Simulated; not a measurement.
**Preparing SrClF (P4/nmm) as a host crystal**

Aim: the runs on the perfect crystal SrClF (P4/nmm) that a defect calculation needs first.

Calculated with an electronic-structure code; plane-wave PAW DFT, LDA; single point of the host's primitive cell on a dense mesh, in the first sound run; inputs show where later runs differ.

## 1. The starting structure

The structure is tetragonal, space group P4/nmm (No. 129). Conventional cell: a = 4.018 Å, b = 4.018 Å, c = 6.798 Å, α = 90.00°, β = 90.00°, γ = 90.00°. Sr has 4 F at 2.43 Å and 6 Cl at 3.00 to 3.79 Å nearest. Nearest to Cl lie 6 Sr at 3.00 to 3.79 Å. F has 4 Sr at 2.43 Å nearest. Farther neighbours and most contacts between anions are not listed.

## 2. Primitive cell on a dense mesh

A dense mesh gives the host's converged energy, against which the supercell's sampling is tested.

dense/input.yaml reads:

```yaml
crystal:
  lattice:
    - [4.0181288922, 0.0, 0.0]
    - [0.0, 4.0181288922, 0.0]
    - [0.0, 0.0, 6.7982137838]
  atoms:
    - { symbol: Sr, position: [0.0, 0.5, 0.7980587534] }
    - { symbol: Sr, position: [0.5, 0.0, 0.2019412466] }
    - { symbol: Cl, position: [0.5, 0.0, 0.643895258] }
    - { symbol: Cl, position: [0.0, 0.5, 0.356104742] }
    - { symbol: F, position: [0.5, 0.5, 0.0] }
    - { symbol: F, position: [0.0, 0.0, 0.0] }
basis:
  ecutwfc: 420
  xc_grid: 2
hamiltonian:
  xc: lda
kpoints:
  mp_grid: { grid: [7, 7, 4] }
scf:
  occupations: { method: fermi_dirac, width: 0.01 }
  max_iter: 80
```

Run with:

```bash
dft run input.yaml --threads 4 --pin off --max-ram 7536MiB --backend cpu --events-out ev --progress --plain --runs-dir out
```

Numbers of over 12 decimals in the logs are rounded to 6 here.

Output:

```text
Engine: dft, x86_64-unknown-linux-gnu
Pseudopotentials: kind: paw
Pseudopotential: Sr, paw, valence charge 10, recommended cutoff 420 eV (normal), Sr.paw
Pseudopotential: Cl, paw, valence charge 7, recommended cutoff 420 eV (normal), Cl.paw
Pseudopotential: F, paw, valence charge 7, recommended cutoff 420 eV (normal), F.paw
Functional definition: SPW92
  exchange = slater_x
  correlation = pw_c
Crystal: 6 atoms, lattice volume = 109.760 Å³
Basis set: ecut = 420 eV, 2143 PW (Γ), exchange–correlation on 54×54×96 points (8 copies of the dense FFT grid, shifted against one another)
Bands: 30, of which v1, the nominal top of the filled ones, is band 24 counted from 1 (23 counted from 0)
Symmetry: 16 space group operations
Space group: P4/nmm (ITA 129), of the structure as read, at distance tolerance 4.8e-5 Å
k-points: 30 of 196
Non-local potential: Sr, projectors of the file, l = 0: 3, l = 1: 2, l = 2: 2
Non-local potential: Cl, projectors of the file, l = 0: 2, l = 1: 2, l = 2: 2
Non-local potential: F, projectors of the file, l = 0: 2, l = 1: 2, l = 2: 1
PAW form: soft (Blöchl's): semilocal exchange-correlation on the pseudo side does not see the compensation charge
PAW frozen core: Sr, regenerated for the run's functional, and the local potential with it (the file was generated under x = pbe(κ = 0.804, μ = 0.219515), c = pbe(β = 0.066725))
PAW frozen core: Cl, regenerated for the run's functional, and the local potential with it (the file was generated under x = pbe(κ = 0.804, μ = 0.219515), c = pbe(β = 0.066725))
PAW frozen core: F, regenerated for the run's functional, and the local potential with it (the file was generated under x = pbe(κ = 0.804, μ = 0.219515), c = pbe(β = 0.066725))
PAW one-centre angular grid: Sr, 110 points (default); XC on 64 Gauss nodes
PAW one-centre angular grid: Cl, 110 points (default); XC on 64 Gauss nodes
PAW one-centre angular grid: F, 110 points (default); XC on 64 Gauss nodes
Initial density: superposition of atomic densities (neutral atoms: chi_scale 0, normalization atom), corrected by the library's trained network
Initial wavefunctions: pseudopotential atomic-orbital guess
Functional: x = slater, c = lda
SCF iter   1: F=—  HF=-10578.861037 eV  |F-HF|=—  |Δ(HF+E_count)|=         —  Δρ=1.31e-2  dr2=1.42e-1  ethr=1.77e-3  ⟨swp⟩=9.6  Hψ=5480  notcnv=0
preconditioner: auto → Resta (q_TF=auto, 2.377 Å⁻¹)  ε∞=3.3  [insulator: Δε(μ)=5.391 eV  Ē_g=15.559 eV  σ=0.010 eV  W_gap=1.00  n_scr=20 (ndim 8)  ℏωp=23.5 eV  f_vac=0.000  D(μ)=0.00/eV (n_scr^D=0)  ε∞_Penn≈3.3]
SCF iter   2: F=—  HF=-10578.823210 eV  |F-HF|=—  |Δ(HF+E_count)|=   3.78e-2  Δρ=4.47e-3  dr2=1.21e-2  ethr=2.95e-4  ⟨swp⟩=2.5  Hψ=1962  notcnv=0  defer=40
SCF iter   3: F=—  HF=-10578.820518 eV  |F-HF|=—  |Δ(HF+E_count)|=   2.69e-3  Δρ=1.99e-3  dr2=3.09e-3  ethr=2.52e-5  ⟨swp⟩=3.0  Hψ=1443  notcnv=0  defer=13
automatic band count: iteration 3 solves 29 bands in place of 30: the levels show a gap, and the empty bands left out lie too high to hold charge; the band table lists the bands solved (type scf.n_extra_bands for more)
SCF iter   4: F=—  HF=-10578.819810 eV  |F-HF|=—  |Δ(HF+E_count)|=   7.08e-4  Δρ=3.50e-4  dr2=7.36e-5  ethr=6.43e-6  ⟨swp⟩=3.0  Hψ=1457  notcnv=0  defer=13
SCF iter   5: F=—  HF=-10578.819814 eV  |F-HF|=—  |Δ(HF+E_count)|=   3.47e-6  Δρ=5.51e-5  dr2=2.02e-6  ethr=1.53e-7  ⟨swp⟩=2.9  Hψ=1654  notcnv=0  defer=13
SCF iter   6: F=—  HF=-10578.819815 eV  |F-HF|=—  |Δ(HF+E_count)|=   1.03e-6  Δρ=1.54e-5  dr2=2.28e-7  ethr=4.21e-9  ⟨swp⟩=2.0  Hψ=1526  notcnv=0  defer=13
SCF iter   7: F=-10578.819815 eV  HF=-10578.819815 eV  |F-HF|=1.06e-10  |Δ(HF+E_count)|=   6.04e-8  Δρ=2.33e-6  dr2=5.48e-9  ethr=2.29e-10  ⟨swp⟩=3.0  Hψ=2042  notcnv=0
SCF 1 converged in 7 iterations: F = -10578.819815 eV  dr2 = 5.48e-9
  greatest PAW one-centre occupation: 0.987 electrons in one spin orbital (limit 2), on the Sr atom at site 1 (counted from 0), in its partial waves of l = 0
SCF converged after 7 iterations
Free energy (F): -10578.819815 eV
Harris-Foulkes:  -10578.819815 eV  (|F-HF|=1.06e-10)
Internal energy: -10578.819815 eV  (E = F + TS)
E sigma→0 (E₀):  -10578.819815 eV
Fermi energy:    7.907204 eV
--- Per-component energies (eV) ---
  E_band       = -217.681674
  E_kinetic    = 1230.202533
  E_local      = -2982.673633  (includes V_loc(G=0)·N_el)
  E_nonlocal   = 624.554823
  E_hartree    = 951.078745
  E_xc         = -715.343043
  E_vxc        = -774.167653  (∫ρ·V_xc dr)
  E_paw        = -6820.108708  (= ΣΔE_a)
  E_vpaw       = -217.758172  (= ΣTr[D̂ρ^β])
  E_aug_tail   = 0.004270  (compensation charges beyond the density's cutoff)
  E_ewald      = -2867.730559
  E_core_change = 1.195758  (= ΣΔE_core)
  E_smearing   = -0.000000  (= −TS)
  E_closure    = -0.000000  (closes the sum)
  Σ components = -10578.819815   (vs F -10578.819815, Δ=0.00e0)
```

Run time: 1.4 s. Hardware: 4 threads of Intel Xeon Platinum 8259CL at 2.50GHz (Skylake/Cascade Lake), shared host; peak memory 0.65 GiB.

## 3. Self-consistent run

This step: plane-wave PAW DFT, LDA; single point of the defect-free supercell, a test of its k-points.

System of this step: SrClF (P4/nmm). The cell holds 48 atoms: 16 Sr, 16 Cl and 16 F. Its edges and angles: a = 8.036 Å, b = 8.036 Å, c = 13.596 Å, α = 90.0°, β = 90.0°, γ = 90.0°.

pristine.sampling/input.yaml reads:

```yaml
crystal:
  lattice:
    - [8.0362577843, 0.0, 0.0]
    - [0.0, 8.0362577843, 0.0]
    - [0.0, 0.0, 13.5964275676]
  atoms:
    - { symbol: Sr, position: [0.0, 0.25, 0.3990293767] }
    - { symbol: Sr, position: [0.25, 0.0, 0.1009706233] }
    - { symbol: Cl, position: [0.25, 0.0, 0.321947629] }
    - { symbol: Cl, position: [0.0, 0.25, 0.178052371] }
    - { symbol: F, position: [0.25, 0.25, 0.0] }
    - { symbol: F, position: [0.0, 0.0, 0.0] }
    - { symbol: Sr, position: [0.0, 0.25, 0.8990293767] }
    - { symbol: Sr, position: [0.25, 0.0, 0.6009706233] }
    - { symbol: Cl, position: [0.25, 0.0, 0.821947629] }
    - { symbol: Cl, position: [0.0, 0.25, 0.678052371] }
    - { symbol: F, position: [0.25, 0.25, 0.5] }
    - { symbol: F, position: [0.0, 0.0, 0.5] }
    - { symbol: Sr, position: [0.0, 0.75, 0.3990293767] }
    - { symbol: Sr, position: [0.25, 0.5, 0.1009706233] }
    - { symbol: Cl, position: [0.25, 0.5, 0.321947629] }
    - { symbol: Cl, position: [0.0, 0.75, 0.178052371] }
    - { symbol: F, position: [0.25, 0.75, 0.0] }
    - { symbol: F, position: [0.0, 0.5, 0.0] }
    - { symbol: Sr, position: [0.0, 0.75, 0.8990293767] }
    - { symbol: Sr, position: [0.25, 0.5, 0.6009706233] }
    - { symbol: Cl, position: [0.25, 0.5, 0.821947629] }
    - { symbol: Cl, position: [0.0, 0.75, 0.678052371] }
    - { symbol: F, position: [0.25, 0.75, 0.5] }
    - { symbol: F, position: [0.0, 0.5, 0.5] }
    - { symbol: Sr, position: [0.5, 0.25, 0.3990293767] }
    - { symbol: Sr, position: [0.75, 0.0, 0.1009706233] }
    - { symbol: Cl, position: [0.75, 0.0, 0.321947629] }
    - { symbol: Cl, position: [0.5, 0.25, 0.178052371] }
    - { symbol: F, position: [0.75, 0.25, 0.0] }
    - { symbol: F, position: [0.5, 0.0, 0.0] }
    - { symbol: Sr, position: [0.5, 0.25, 0.8990293767] }
    - { symbol: Sr, position: [0.75, 0.0, 0.6009706233] }
    - { symbol: Cl, position: [0.75, 0.0, 0.821947629] }
    - { symbol: Cl, position: [0.5, 0.25, 0.678052371] }
    - { symbol: F, position: [0.75, 0.25, 0.5] }
    - { symbol: F, position: [0.5, 0.0, 0.5] }
    - { symbol: Sr, position: [0.5, 0.75, 0.3990293767] }
    - { symbol: Sr, position: [0.75, 0.5, 0.1009706233] }
    - { symbol: Cl, position: [0.75, 0.5, 0.321947629] }
    - { symbol: Cl, position: [0.5, 0.75, 0.178052371] }
    - { symbol: F, position: [0.75, 0.75, 0.0] }
    - { symbol: F, position: [0.5, 0.5, 0.0] }
    - { symbol: Sr, position: [0.5, 0.75, 0.8990293767] }
    - { symbol: Sr, position: [0.75, 0.5, 0.6009706233] }
    - { symbol: Cl, position: [0.75, 0.5, 0.821947629] }
    - { symbol: Cl, position: [0.5, 0.75, 0.678052371] }
    - { symbol: F, position: [0.75, 0.75, 0.5] }
    - { symbol: F, position: [0.5, 0.5, 0.5] }
basis:
  ecutwfc: 420
  xc_grid: 2
hamiltonian:
  xc: lda
kpoints:
  mp_grid: { grid: [1, 1, 1] }
scf:
  occupations: { method: fermi_dirac, width: 0.01 }
  max_iter: 80
```

Output:

```text
[...]
Crystal: 48 atoms, lattice volume = 878.077 Å³
Basis set: ecut = 420 eV, 17213 PW (Γ), exchange–correlation on 108×108×192 points (8 copies of the dense FFT grid, shifted against one another)
Bands: 240, of which v1, the nominal top of the filled ones, is band 192 counted from 1 (191 counted from 0)
Symmetry: 128 space group operations
[...]
k-points: 1
[...]
SCF iter   1: F=—  HF=-84630.111918 eV  |F-HF|=—  |Δ(HF+E_count)|=         —  Δρ=1.32e-2  dr2=1.12e0  ethr=1.77e-3  ⟨swp⟩=8.0  Hψ=1266  notcnv=0  defer=26
[...]
SCF iter   7: F=-84629.802751 eV  HF=-84629.802751 eV  |F-HF|=1.93e-8  |Δ(HF+E_count)|=   1.47e-7  Δρ=2.91e-6  dr2=5.87e-8  ethr=2.29e-10  ⟨swp⟩=3.0  Hψ=514  notcnv=0
SCF 1 converged in 7 iterations: F = -84629.802751 eV  dr2 = 5.87e-8
[...]
SCF converged after 7 iterations
Free energy (F): -84629.802751 eV
[...]
Internal energy: -84629.802751 eV  (E = F + TS)
E sigma→0 (E₀):  -84629.802751 eV
Fermi energy:    7.923778 eV
[...]
```

Wall time 3.3 s (4 threads); peak memory 1.1 GiB; 11 s of CPU time.

This step gave:

```
energy over dense mesh : 0.01575 eV/atom
```

## 4. Defect free supercell relaxed from its symmetric sites

This cell, the one that will hold the defects, is built from the relaxed host. Its coarser k-points can move the atoms a little, so it is relaxed from the symmetric sites, as the reference for the test of stability.

This step: plane-wave PAW DFT, LDA; relaxation of the defect-free supercell from its symmetric sites.

pristine.symmetric/input.yaml, as its differences from pristine.sampling/input.yaml of step 3:

```diff
@@ -64 +64,12 @@
   max_iter: 80
+output:
+  forces: true
+relax:
+  f_tol: 0.01
+  max_steps: 60
+  escape_saddle: false
+checkpoint:
+  write: "../pristine.symmetric.run"
+  compress: false
+  write_wavefunctions: false
+  write_every: 100000
```

Output:

```text
[... repeated set-up lines and file paths are left out, and long positions are rounded to six places ...]
[...]
Crystal: 48 atoms, lattice volume = 878.077 Å³
Basis set: ecut = 420 eV, 17213 PW (Γ), exchange–correlation on 108×108×192 points (8 copies of the dense FFT grid, shifted against one another)
Bands: 240, of which v1, the nominal top of the filled ones, is band 192 counted from 1 (191 counted from 0)
Symmetry: 128 space group operations
[...]
k-points: 1
[...]
SCF iter   1: F=—  HF=-84630.111916 eV  |F-HF|=—  |Δ(HF+E_count)|=         —  Δρ=1.32e-2  dr2=1.12e0  ethr=1.77e-3  ⟨swp⟩=8.0  Hψ=1266  notcnv=0  defer=26
[...]
SCF iter   7: F=-84629.802751 eV  HF=-84629.802751 eV  |F-HF|=2.19e-8  |Δ(HF+E_count)|=   1.14e-7  Δρ=2.96e-6  dr2=6.13e-8  ethr=6.51e-10  ⟨swp⟩=4.0  Hψ=724  notcnv=0
SCF 1 converged in 7 iterations: F = -84629.802751 eV  dr2 = 6.13e-8
[...]
relax step   1: F+E_penalty+E_count = -84629.80275109 eV  Δ(F+E_penalty+E_count) = +0.000e0 eV  max|allowed force component| = 3.227e-2 eV/Å  Δτ_max = 0.0000 Å  (7 SCF iters, dr2 threshold 2.50e-6 eV, accepted)
[... the SCF cycles and remarks between the steps are left out from here to the last step ...]
relax step   2: F+E_penalty+E_count = -84629.80299860 eV  Δ(F+E_penalty+E_count) = -2.475e-4 eV  max|allowed force component| = 2.508e-2 eV/Å  Δτ_max = 0.0053 Å  (6 SCF iters, accepted)
SCF iter   1: F=—  HF=-84629.802321 eV  |F-HF|=—  |Δ(HF+E_count)|=         —  Δρ=2.26e-4  dr2=7.84e-4  ethr=2.46e-6  ⟨swp⟩=5.0  Hψ=503  notcnv=0  defer=44
[...]
SCF iter   5: F=-84629.803618 eV  HF=-84629.803618 eV  |F-HF|=1.37e-8  |Δ(HF+E_count)|=   2.51e-7  Δρ=2.32e-6  dr2=5.46e-8  ethr=2.60e-11  ⟨swp⟩=3.0  Hψ=956  notcnv=0
SCF 3 converged in 5 iterations: F = -84629.803618 eV  dr2 = 5.46e-8
relax step   3: F+E_penalty+E_count = -84629.80361829 eV  Δ(F+E_penalty+E_count) = -6.197e-4 eV  max|allowed force component| = 2.665e-4 eV/Å  Δτ_max = 0.0023 Å  (5 SCF iters, accepted)
NSCF: frozen V_eff on 1 k-points
the band table was solved once a step of the walk had ended and its energy, with any forces and stress, was formed, with the checks that follow a solve (1119 applications of the Hamiltonian). They found nothing against the state; [...]
SCF converged after 5 iterations
Free energy (F): -84629.803618 eV
[...]
Internal energy: -84629.803618 eV  (E = F + TS)
E sigma→0 (E₀):  -84629.803618 eV
Fermi energy:    7.914254 eV
[...]
--- Forces (eV/Å), atoms counted from 1 ---
  atom   1  Sr     0.00000000    -0.00000000    -0.00018981
  atom   2  Sr     0.00000000    -0.00000000     0.00018981
  atom   3  Cl    -0.00000000     0.00000000    -0.00026646
  atom   4  Cl     0.00000000     0.00000000     0.00026646
  atom   5  F     -0.00000000    -0.00000000     0.00000000
  atom   6  F     -0.00000000    -0.00000000    -0.00000000
  atom   7  Sr     0.00000000    -0.00000000    -0.00018981
  atom   8  Sr     0.00000000    -0.00000000     0.00018981
  atom   9  Cl    -0.00000000     0.00000000    -0.00026646
  atom  10  Cl     0.00000000     0.00000000     0.00026646
  atom  11  F     -0.00000000    -0.00000000    -0.00000000
  atom  12  F     -0.00000000    -0.00000000    -0.00000000
  atom  13  Sr     0.00000000    -0.00000000    -0.00018981
  atom  14  Sr     0.00000000     0.00000000     0.00018981
  atom  15  Cl    -0.00000000     0.00000000    -0.00026646
  atom  16  Cl     0.00000000     0.00000000     0.00026646
  atom  17  F      0.00000000    -0.00000000     0.00000000
  atom  18  F     -0.00000000    -0.00000000    -0.00000000
  atom  19  Sr     0.00000000    -0.00000000    -0.00018981
  atom  20  Sr     0.00000000     0.00000000     0.00018981
  atom  21  Cl    -0.00000000     0.00000000    -0.00026646
  atom  22  Cl     0.00000000     0.00000000     0.00026646
  atom  23  F      0.00000000    -0.00000000     0.00000000
  atom  24  F     -0.00000000    -0.00000000    -0.00000000
  atom  25  Sr    -0.00000000    -0.00000000    -0.00018981
  atom  26  Sr    -0.00000000    -0.00000000     0.00018981
  atom  27  Cl    -0.00000000     0.00000000    -0.00026646
  atom  28  Cl     0.00000000     0.00000000     0.00026646
  atom  29  F     -0.00000000    -0.00000000    -0.00000000
  atom  30  F     -0.00000000    -0.00000000    -0.00000000
  atom  31  Sr    -0.00000000    -0.00000000    -0.00018981
  atom  32  Sr     0.00000000    -0.00000000     0.00018981
  atom  33  Cl    -0.00000000     0.00000000    -0.00026646
  atom  34  Cl     0.00000000     0.00000000     0.00026646
  atom  35  F      0.00000000    -0.00000000     0.00000000
  atom  36  F     -0.00000000    -0.00000000    -0.00000000
  atom  37  Sr     0.00000000    -0.00000000    -0.00018981
  atom  38  Sr     0.00000000    -0.00000000     0.00018981
  atom  39  Cl    -0.00000000     0.00000000    -0.00026646
  atom  40  Cl     0.00000000     0.00000000     0.00026646
  atom  41  F     -0.00000000    -0.00000000    -0.00000000
  atom  42  F     -0.00000000    -0.00000000     0.00000000
  atom  43  Sr    -0.00000000    -0.00000000    -0.00018981
  atom  44  Sr     0.00000000    -0.00000000     0.00018981
  atom  45  Cl    -0.00000000     0.00000000    -0.00026646
  atom  46  Cl     0.00000000     0.00000000     0.00026646
  atom  47  F     -0.00000000    -0.00000000    -0.00000000
  atom  48  F     -0.00000000    -0.00000000    -0.00000000
  max |Σ_I F_I| component: 7.05e-19 eV/Å
--- Band table (eV) ---
[...]
--- Relaxed structure (3 steps of the walk, 3 accepted, 0 SCFs on fresh bases) ---
  F+E_penalty+E_count = -84629.80361829 eV   max|allowed force component| = 2.665e-4 eV/Å
  atoms:
    - { symbol: Sr, position: [0, 0.25, 0.398812] }
    - { symbol: Sr, position: [0.25, 0, 0.101188] }
    - { symbol: Cl, position: [0.25, 0, 0.322057] }
    - { symbol: Cl, position: [0, 0.25, 0.177943] }
    - { symbol: F, position: [0.25, 0.25, 0] }
    - { symbol: F, position: [0, 0, 0] }
    - { symbol: Sr, position: [0, 0.25, 0.898812] }
    - { symbol: Sr, position: [0.25, 0, 0.601188] }
    - { symbol: Cl, position: [0.25, 0, 0.822057] }
    - { symbol: Cl, position: [0, 0.25, 0.677943] }
    - { symbol: F, position: [0.25, 0.25, 0.500000] }
    - { symbol: F, position: [0, 0, 0.500000] }
    - { symbol: Sr, position: [0, 0.750000, 0.398812] }
    - { symbol: Sr, position: [0.25, 0.5, 0.101188] }
    - { symbol: Cl, position: [0.25, 0.5, 0.322057] }
    - { symbol: Cl, position: [0, 0.750000, 0.177943] }
    - { symbol: F, position: [0.25, 0.750000, 0] }
    - { symbol: F, position: [0, 0.5, 0] }
    - { symbol: Sr, position: [0, 0.750000, 0.898812] }
    - { symbol: Sr, position: [0.25, 0.5, 0.601188] }
    - { symbol: Cl, position: [0.25, 0.5, 0.822057] }
    - { symbol: Cl, position: [0, 0.750000, 0.677943] }
    - { symbol: F, position: [0.25, 0.750000, 0.500000] }
    - { symbol: F, position: [0, 0.5, 0.500000] }
    - { symbol: Sr, position: [0.5, 0.25, 0.398812] }
    - { symbol: Sr, position: [0.750000, 0, 0.101188] }
    - { symbol: Cl, position: [0.750000, 0, 0.322057] }
    - { symbol: Cl, position: [0.5, 0.25, 0.177943] }
    - { symbol: F, position: [0.750000, 0.25, 0] }
    - { symbol: F, position: [0.5, 0, 0] }
    - { symbol: Sr, position: [0.5, 0.25, 0.898812] }
    - { symbol: Sr, position: [0.750000, 0, 0.601188] }
    - { symbol: Cl, position: [0.750000, 0, 0.822057] }
    - { symbol: Cl, position: [0.5, 0.25, 0.677943] }
    - { symbol: F, position: [0.750000, 0.25, 0.500000] }
    - { symbol: F, position: [0.5, 0, 0.500000] }
    - { symbol: Sr, position: [0.5, 0.750000, 0.398812] }
    - { symbol: Sr, position: [0.750000, 0.5, 0.101188] }
    - { symbol: Cl, position: [0.750000, 0.5, 0.322057] }
    - { symbol: Cl, position: [0.5, 0.750000, 0.177943] }
    - { symbol: F, position: [0.750000, 0.750000, 0] }
    - { symbol: F, position: [0.5, 0.5, 0] }
    - { symbol: Sr, position: [0.5, 0.750000, 0.898812] }
    - { symbol: Sr, position: [0.750000, 0.5, 0.601188] }
    - { symbol: Cl, position: [0.750000, 0.5, 0.822057] }
    - { symbol: Cl, position: [0.5, 0.750000, 0.677943] }
    - { symbol: F, position: [0.750000, 0.750000, 0.500000] }
    - { symbol: F, position: [0.5, 0.5, 0.500000] }
```

Run time: 12 s. Hardware: 4 threads; peak memory 1.1 GiB.

No atom moved by 0.005 Å in the relaxation.

(Continued in part 2 of 2.)

[Logs are printed without paths, hosts, clocks, repeated set-up lines and the standing remarks that a program may print on its own settings, such as how far it seeks lower states.]

[Hosts, paths, dates, database ids (printed as entryN), source tags and the programs' standing remarks are cut or masked in the printed files.]

[Runs of the host that timed out are not shown.]

[For some hosts the program warned that the k-mesh of the response run may be too coarse for force constants and the static dielectric constant; such warnings are not always shown.]
